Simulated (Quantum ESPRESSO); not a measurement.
# CrPdO2: which magnetic order is lowest

Does CrPdO2 prefer parallel or opposed moments, or none?

Method: LDA; plane waves with GBRV 1.5 LDA potentials, no spin-orbit coupling, in Quantum ESPRESSO 7.5.

Experimental background.

“Magnetic structure of the conductive triangular-lattice antiferromagnet PdCrO2” (2014, arxiv:1403.2804) reports for PdCrO2, delafossite, by single-crystal neutron diffraction, magnetic refinement (NaCl-flux-grown single crystal, zero field, 2 K): moment (ordered moment per Cr, 120-degree structure models (3) and (4)) 2.2 μB [model-dependent refined moment; no uncertainty given; coplanar and non-coplanar models …].

## 1. The structure

The structure is trigonal, space group R-3m (No. 166). Conventional cell: a = 2.944 Å, b = 2.944 Å, c = 18.058 Å, α = 90.00°, β = 90.00°, γ = 120.00°. Nearest to Cr lie 6 O at 1.97 Å. Nearest to Pd lie 2 O at 2.01 Å. O has 3 Cr at 1.97 Å and 1 Pd at 2.01 Å nearest. Farther neighbours and most contacts between anions are not listed.

The cell comes from Materials Project 2023-11-01, a database of computed structures, and need not be the stable phase.

## 2. Start 1: ferro +

The signs are those of the starting moments on the seeded atoms, the atoms that are given a moment.

File pw.in:

```
&CONTROL
  calculation = 'scf'
  prefix = 'pwscf'
  outdir = './tmp'
  pseudo_dir = './pseudo'
  disk_io = 'nowf'
/
&SYSTEM
  ibrav = 0
  celldm(1) = 8
  nat = 4
  ntyp = 3
  ecutwfc = 40
  ecutrho = 280
  nbnd = 31
  occupations = 'smearing'
  smearing = 'fd'
  degauss = 0.00367493
  nspin = 2
  starting_magnetization(1) = 0.2143
  starting_magnetization(2) = 0
  starting_magnetization(3) = 0
/
&ELECTRONS
  conv_thr = 8d-09
  electron_maxstep = 150
  mixing_beta = 0.3
/
ATOMIC_SPECIES
Cr     51.9961 cr_lda_v1.5.uspp.F.UPF
Pd    106.4200 pd_lda_v1.4.uspp.F.UPF
O      15.9990 o_lda_v1.2.uspp.F.UPF
CELL_PARAMETERS alat
   0.3477229035402    0.2007579119502    1.4218766217815
  -0.3477229035402    0.2007579119502    1.4218766217815
   0.0000000000000   -0.4015158239240    1.4218766217815
ATOMIC_POSITIONS crystal
Cr      0.5000000000    0.5000000000    0.5000000000
Pd      0.0000000000    0.0000000000    0.0000000000
O       0.8886740900    0.8886740900    0.8886740900
O       0.1113259100    0.1113259100    0.1113259100
K_POINTS automatic
8 8 8 0 0 0
```

Run with:

```
OMP_NUM_THREADS=1 mpirun -n 4 pw.x -nk 4 -in pw.in > pw.out
```

Log:

```text
Program PWSCF v.7.5 starts

     Message from routine setup:
     using ibrav=0 with symmetry is DISCOURAGED, use correct ibrav instead

     K-points division:     npool     =       4
     Subspace diagonalization in iterative solution of the eigenvalue problem:

     G-vector sticks info
     --------------------
     sticks:   dense  smooth     PW     G-vecs:    dense   smooth      PW
     Sum        1415     817    281                24079    10449    2169

     Using Slab Decomposition

     bravais-lattice index     =            0
     lattice parameter (alat)  =       8.0000  a.u.
     unit-cell volume          =     304.9222 (a.u.)^3
     number of atoms/cell      =            4
     number of atomic types    =            3
     number of electrons       =        42.00
     number of Kohn-Sham states=           31
     kinetic-energy cutoff     =      40.0000  Ry
     charge density cutoff     =     280.0000  Ry
     scf convergence threshold =      8.0E-09
     mixing beta               =       0.3000
     number of iterations used =            8  plain     mixing
     Exchange-correlation= SLA  PZ   NOGX NOGC
                           (   1   1   0   0   0   0   0)

     celldm(1)=   8.000000  celldm(2)=   0.000000  celldm(3)=   0.000000
     celldm(4)=   0.000000  celldm(5)=   0.000000  celldm(6)=   0.000000

     crystal axes: (cart. coord. in units of alat)
               a(1) = (   0.347723   0.200758   1.421877 )
               a(2) = (  -0.347723   0.200758   1.421877 )
               a(3) = (   0.000000  -0.401516   1.421877 )

     reciprocal axes: (cart. coord. in units 2 pi/alat)
               b(1) = (  1.437927  0.830187  0.234432 )
               b(2) = ( -1.437927  0.830187  0.234432 )
               b(3) = (  0.000000 -1.660375  0.234432 )

     PseudoPot. # 1 for Cr read from file:
     cr_lda_v1.5.uspp.F.UPF
     Pseudo is Ultrasoft + core correction, Zval = 14.0
     Generated by new atomic code, or converted to UPF format
     Using radial grid of  857 points,  6 beta functions with:
                l(1) =   0
                l(2) =   0
                l(3) =   1
                l(4) =   1
                l(5) =   2
                l(6) =   2
     Q(r) pseudized with  8 coefficients,  rinner =    0.950   0.950   0.950
                                                       0.950   0.950

     PseudoPot. # 2 for Pd read from file:
     pd_lda_v1.4.uspp.F.UPF
     Pseudo is Ultrasoft + core correction, Zval = 16.0
     Generated by new atomic code, or converted to UPF format
     Using radial grid of  887 points,  6 beta functions with:
                l(1) =   0
                l(2) =   0
                l(3) =   1
                l(4) =   1
                l(5) =   2
                l(6) =   2
     Q(r) pseudized with  8 coefficients,  rinner =    1.130   1.130   1.130
                                                       1.130   1.130

     PseudoPot. # 3 for O  read from file:
     o_lda_v1.2.uspp.F.UPF
     Pseudo is Ultrasoft + core correction, Zval =  6.0
     Generated by new atomic code, or converted to UPF format
     Using radial grid of  737 points,  5 beta functions with:
                l(1) =   0
                l(2) =   0
                l(3) =   1
                l(4) =   1
                l(5) =   2
     Q(r) pseudized with  8 coefficients,  rinner =    0.900   0.900   0.900
                                                       0.900   0.900

     atomic species   valence    mass     pseudopotential
     Cr               14.00    51.99610     Cr( 1.00)
     Pd               16.00   106.42000     Pd( 1.00)
     O                 6.00    15.99900     O ( 1.00)

     Starting magnetic structure
     atomic species   magnetization
     Cr              0.214
     Pd              0.000
     O               0.000

     12 Sym. Ops., with inversion, found

   Cartesian axes

     site n.     atom                  positions (alat units)
         1        Cr     tau(   1) = (   0.0000000  -0.0000000   2.1328149  )
         2        Pd     tau(   2) = (   0.0000000   0.0000000   0.0000000  )
         3        O      tau(   3) = (  -0.0000000  -0.0000000   3.7907547  )
         4        O      tau(   4) = (  -0.0000000  -0.0000000   0.4748751  )

     number of k points=    65  Fermi-Dirac smearing, width (Ry)=  0.0037
                       cart. coord. in units 2pi/alat
        k(    1) = (   0.0000000   0.0000000   0.0000000), wk =   0.0019531
        k(    2) = (   0.0000000  -0.2075468   0.0293040), wk =   0.0117188
        k(    3) = (   0.0000000  -0.4150936   0.0586080), wk =   0.0117188
        k(    4) = (   0.0000000  -0.6226405   0.0879120), wk =   0.0117188
        k(    5) = (   0.0000000   0.8301873  -0.1172160), wk =   0.0058594
        [... 60 further k-points ...]

     Dense  grid:    24079 G-vectors     FFT dimensions: (  64,  64,  64)

     Smooth grid:    10449 G-vectors     FFT dimensions: (  48,  48,  48)

     Check: negative core charge=   -0.000005
     Generating pointlists ...
     new r_m :   0.1921 (alat units)  1.5370 (a.u.) for type    1
     new r_m :   0.1959 (alat units)  1.5671 (a.u.) for type    2
     new r_m :   0.1921 (alat units)  1.5370 (a.u.) for type    3

     Initial potential from superposition of free atoms

     starting charge      40.5000, renormalised to      42.0000

     negative rho (up, down):  3.829E-02 3.813E-02
     Starting wfcs are   30 randomized atomic wfcs +    1 random wfcs

     Self-consistent Calculation

     iteration #  1     ecut=    40.00 Ry     beta= 0.30
     Davidson diagonalization with overlap
     ethr =  1.00E-02,  avg # of iterations =  5.8

     negative rho (up, down):  3.648E-02 3.655E-02

     total energy              =    -421.83927520 Ry
     estimated scf accuracy    <      39.14075227 Ry

     total magnetization       =     1.51 Bohr mag/cell
     absolute magnetization    =     1.77 Bohr mag/cell

     iteration #  2     ecut=    40.00 Ry     beta= 0.30
     Davidson diagonalization with overlap
     ethr =  1.00E-02,  avg # of iterations =  4.2

     negative rho (up, down):  3.790E-02 3.805E-02

     total energy              =    -436.07012108 Ry
     estimated scf accuracy    <      82.21743231 Ry

     total magnetization       =     0.30 Bohr mag/cell
     absolute magnetization    =     0.33 Bohr mag/cell

     iteration #  3     ecut=    40.00 Ry     beta= 0.30
     Davidson diagonalization with overlap
     ethr =  1.00E-02,  avg # of iterations =  4.9

     negative rho (up, down):  3.803E-02 3.831E-02

     total energy              =    -440.20824873 Ry
     estimated scf accuracy    <      16.59658729 Ry

     total magnetization       =     0.00 Bohr mag/cell
     absolute magnetization    =     0.13 Bohr mag/cell

     [... further iterations left out ...]

     iteration # 21     ecut=    40.00 Ry     beta= 0.30
     Davidson diagonalization with overlap
     ethr =  1.89E-09,  avg # of iterations =  1.3

     negative rho (up, down):  3.804E-02 4.093E-02

     total energy              =    -438.95187320 Ry
     estimated scf accuracy    <       0.00000009 Ry

     total magnetization       =     2.83 Bohr mag/cell
     absolute magnetization    =     2.90 Bohr mag/cell

     iteration # 22     ecut=    40.00 Ry     beta= 0.30
     Davidson diagonalization with overlap
     ethr =  2.21E-10,  avg # of iterations =  1.1

     negative rho (up, down):  3.804E-02 4.093E-02

     total energy              =    -438.95187322 Ry
     estimated scf accuracy    <       0.00000003 Ry

     total magnetization       =     2.83 Bohr mag/cell
     absolute magnetization    =     2.90 Bohr mag/cell

     iteration # 23     ecut=    40.00 Ry     beta= 0.30
     Davidson diagonalization with overlap
     ethr =  7.41E-11,  avg # of iterations =  2.0

     negative rho (up, down):  3.804E-02 4.093E-02

     total energy              =    -438.95187323 Ry
     estimated scf accuracy    <       0.00000002 Ry

     total magnetization       =     2.83 Bohr mag/cell
     absolute magnetization    =     2.90 Bohr mag/cell

     iteration # 24     ecut=    40.00 Ry     beta= 0.30
     Davidson diagonalization with overlap
     ethr =  5.37E-11,  avg # of iterations =  1.0

     negative rho (up, down):  3.804E-02 4.093E-02

     Magnetic moment per site  (integrated on atomic sphere of radius R)
     atom   1 (R=0.192)  charge= 10.8935  magn=  2.2646
     atom   2 (R=0.196)  charge= 11.9736  magn=  0.0335
     atom   3 (R=0.192)  charge=  5.4413  magn=  0.0068
     atom   4 (R=0.192)  charge=  5.4413  magn=  0.0068

     End of self-consistent calculation

     Number of k-points >= 100: set verbosity='high' to print the bands.

     the Fermi energy is    12.9916 ev

!    total energy              =    -438.95187323 Ry
     estimated scf accuracy    <          4.0E-10 Ry
     smearing contrib. (-TS)   =      -0.00125240 Ry
     internal energy E=F+TS    =    -438.95062083 Ry

     The total energy is F=E-TS. E is the sum of the following terms:
     one-electron contribution =    -160.00060158 Ry
     hartree contribution      =     105.54237063 Ry
     xc contribution           =     -67.68051326 Ry
     ewald contribution        =    -316.81187661 Ry

     total magnetization       =     2.83 Bohr mag/cell
     absolute magnetization    =     2.90 Bohr mag/cell

     convergence has been achieved in  24 iterations

=------------------------------------------------------------------------------=
   JOB DONE.
=------------------------------------------------------------------------------=
```

The job ended after 1.9 min (4 MPI ranks of Arm Neoverse V2, shared host; peak memory 0.47 GiB; 7.5 min of CPU time).

Spin moment in the atom's sphere by atom:

```tsv
atom	spin moment in the atom's sphere (μB)
Cr1	2.26
Pd2	0.03
O3	0.01
O4	0.01
```

This step gave:

| Item | Value |
| --- | --- |
| smearing term TS | 0.01704 eV |
| magnetization | 2.832 μB |
| absolute magnetization | 2.896 μB |
| final state | ferromagnetic |

## 3. Run 2, typed as antiferro q=(0,1/2,1/2) +−

The cell is doubled to 8 atoms to hold this order. The wavevector q is in fractions of the reciprocal vectors of the crystal's primitive cell, as the cells of these inputs are built from it; moments change sign between cells as cos(2π q·R).

File pw.in:

```
&CONTROL
  calculation = 'scf'
  prefix = 'pwscf'
  outdir = './tmp'
  pseudo_dir = './pseudo'
  disk_io = 'nowf'
/
&SYSTEM
  ibrav = 0
  celldm(1) = 8
  nat = 8
  ntyp = 4
  ecutwfc = 40
  ecutrho = 280
  nbnd = 55
  occupations = 'smearing'
  smearing = 'fd'
  degauss = 0.00367493
  nspin = 2
  starting_magnetization(1) = 0.2143
  starting_magnetization(2) = -0.2143
  starting_magnetization(3) = 0
  starting_magnetization(4) = 0
/
&ELECTRONS
  conv_thr = 1.6d-08
  electron_maxstep = 150
  mixing_beta = 0.3
/
ATOMIC_SPECIES
Cr1    51.9961 cr_lda_v1.5.uspp.F.UPF
Cr2    51.9961 cr_lda_v1.5.uspp.F.UPF
Pd    106.4200 pd_lda_v1.4.uspp.F.UPF
O      15.9990 o_lda_v1.2.uspp.F.UPF
CELL_PARAMETERS alat
   0.3477229035402    0.2007579119502    1.4218766217815
  -0.6954458070804    0.4015158239003    2.8437532435629
  -0.3477229035402   -0.2007579119738    2.8437532435629
ATOMIC_POSITIONS crystal
Cr1     0.5000000000    0.0000000000    0.5000000000
Cr2     0.5000000000    0.5000000000    0.5000000000
Pd      0.0000000000    0.0000000000    0.0000000000
Pd      0.0000000000    0.5000000000    0.0000000000
O       0.8886740900    0.0000000000    0.8886740900
O       0.8886740900    0.5000000000    0.8886740900
O       0.1113259100    0.0000000000    0.1113259100
O       0.1113259100    0.5000000000    0.1113259100
K_POINTS automatic
8 4 8 0 0 0
```

Log:

```text
     [... lines left out ...]
Program PWSCF v.7.5 starts
     [... lines left out ...]
     number of atoms/cell      =            8
     [... lines left out ...]
     number of electrons       =        84.00
     number of Kohn-Sham states=           55
     kinetic-energy cutoff     =      40.0000  Ry
     charge density cutoff     =     280.0000  Ry
     scf convergence threshold =      1.6E-08
     [... lines left out ...]
      4 Sym. Ops., with inversion, found
     [... lines left out ...]
     number of k points=    86  Fermi-Dirac smearing, width (Ry)=  0.0037
     [... lines left out ...]
     iteration # 25     ecut=    40.00 Ry     beta= 0.30
     [... lines left out ...]
[key lines of the parts left out:]
total energy              =    -877.91035839 Ry
total magnetization       =    -0.00 Bohr mag/cell
```

Elapsed: 19 min, on 4 MPI ranks; peak memory 1.2 GiB.

Residual by cycle:

cycle, log10 residual and a bar from the least value:
```
        1        3.0 #############################
        3        2.7 ############################
        5        3.2 ##############################
        7        2.1 ###########################
        9        1.4 ########################
       11        1.2 ########################
       14        0.1 ####################
       16       -1.4 ###############
       18       -1.8 ##############
       20       -2.7 ############
       22       -4.3 ######
       24       -6.4
```

The run was cut off at its time limit.

After 24 cycles the residual stands at 4.1e-7.

(Part 1 of 2 ends here.)

[Logs and program files are shortened in this print: banners, set-up blocks, solver, clock and traceback lines can be left out without a mark of their own.]

[Logs are printed without paths, hosts, clocks, repeated set-up lines and the standing remarks that a program may print on its own settings, such as how far it seeks lower states.]

[Hosts, paths, dates, database ids (printed as entryN), source tags and the programs' standing remarks are cut or masked in the printed files.]

[Where a cell is said to come from a database of computed structures, the database is the Materials Project.]
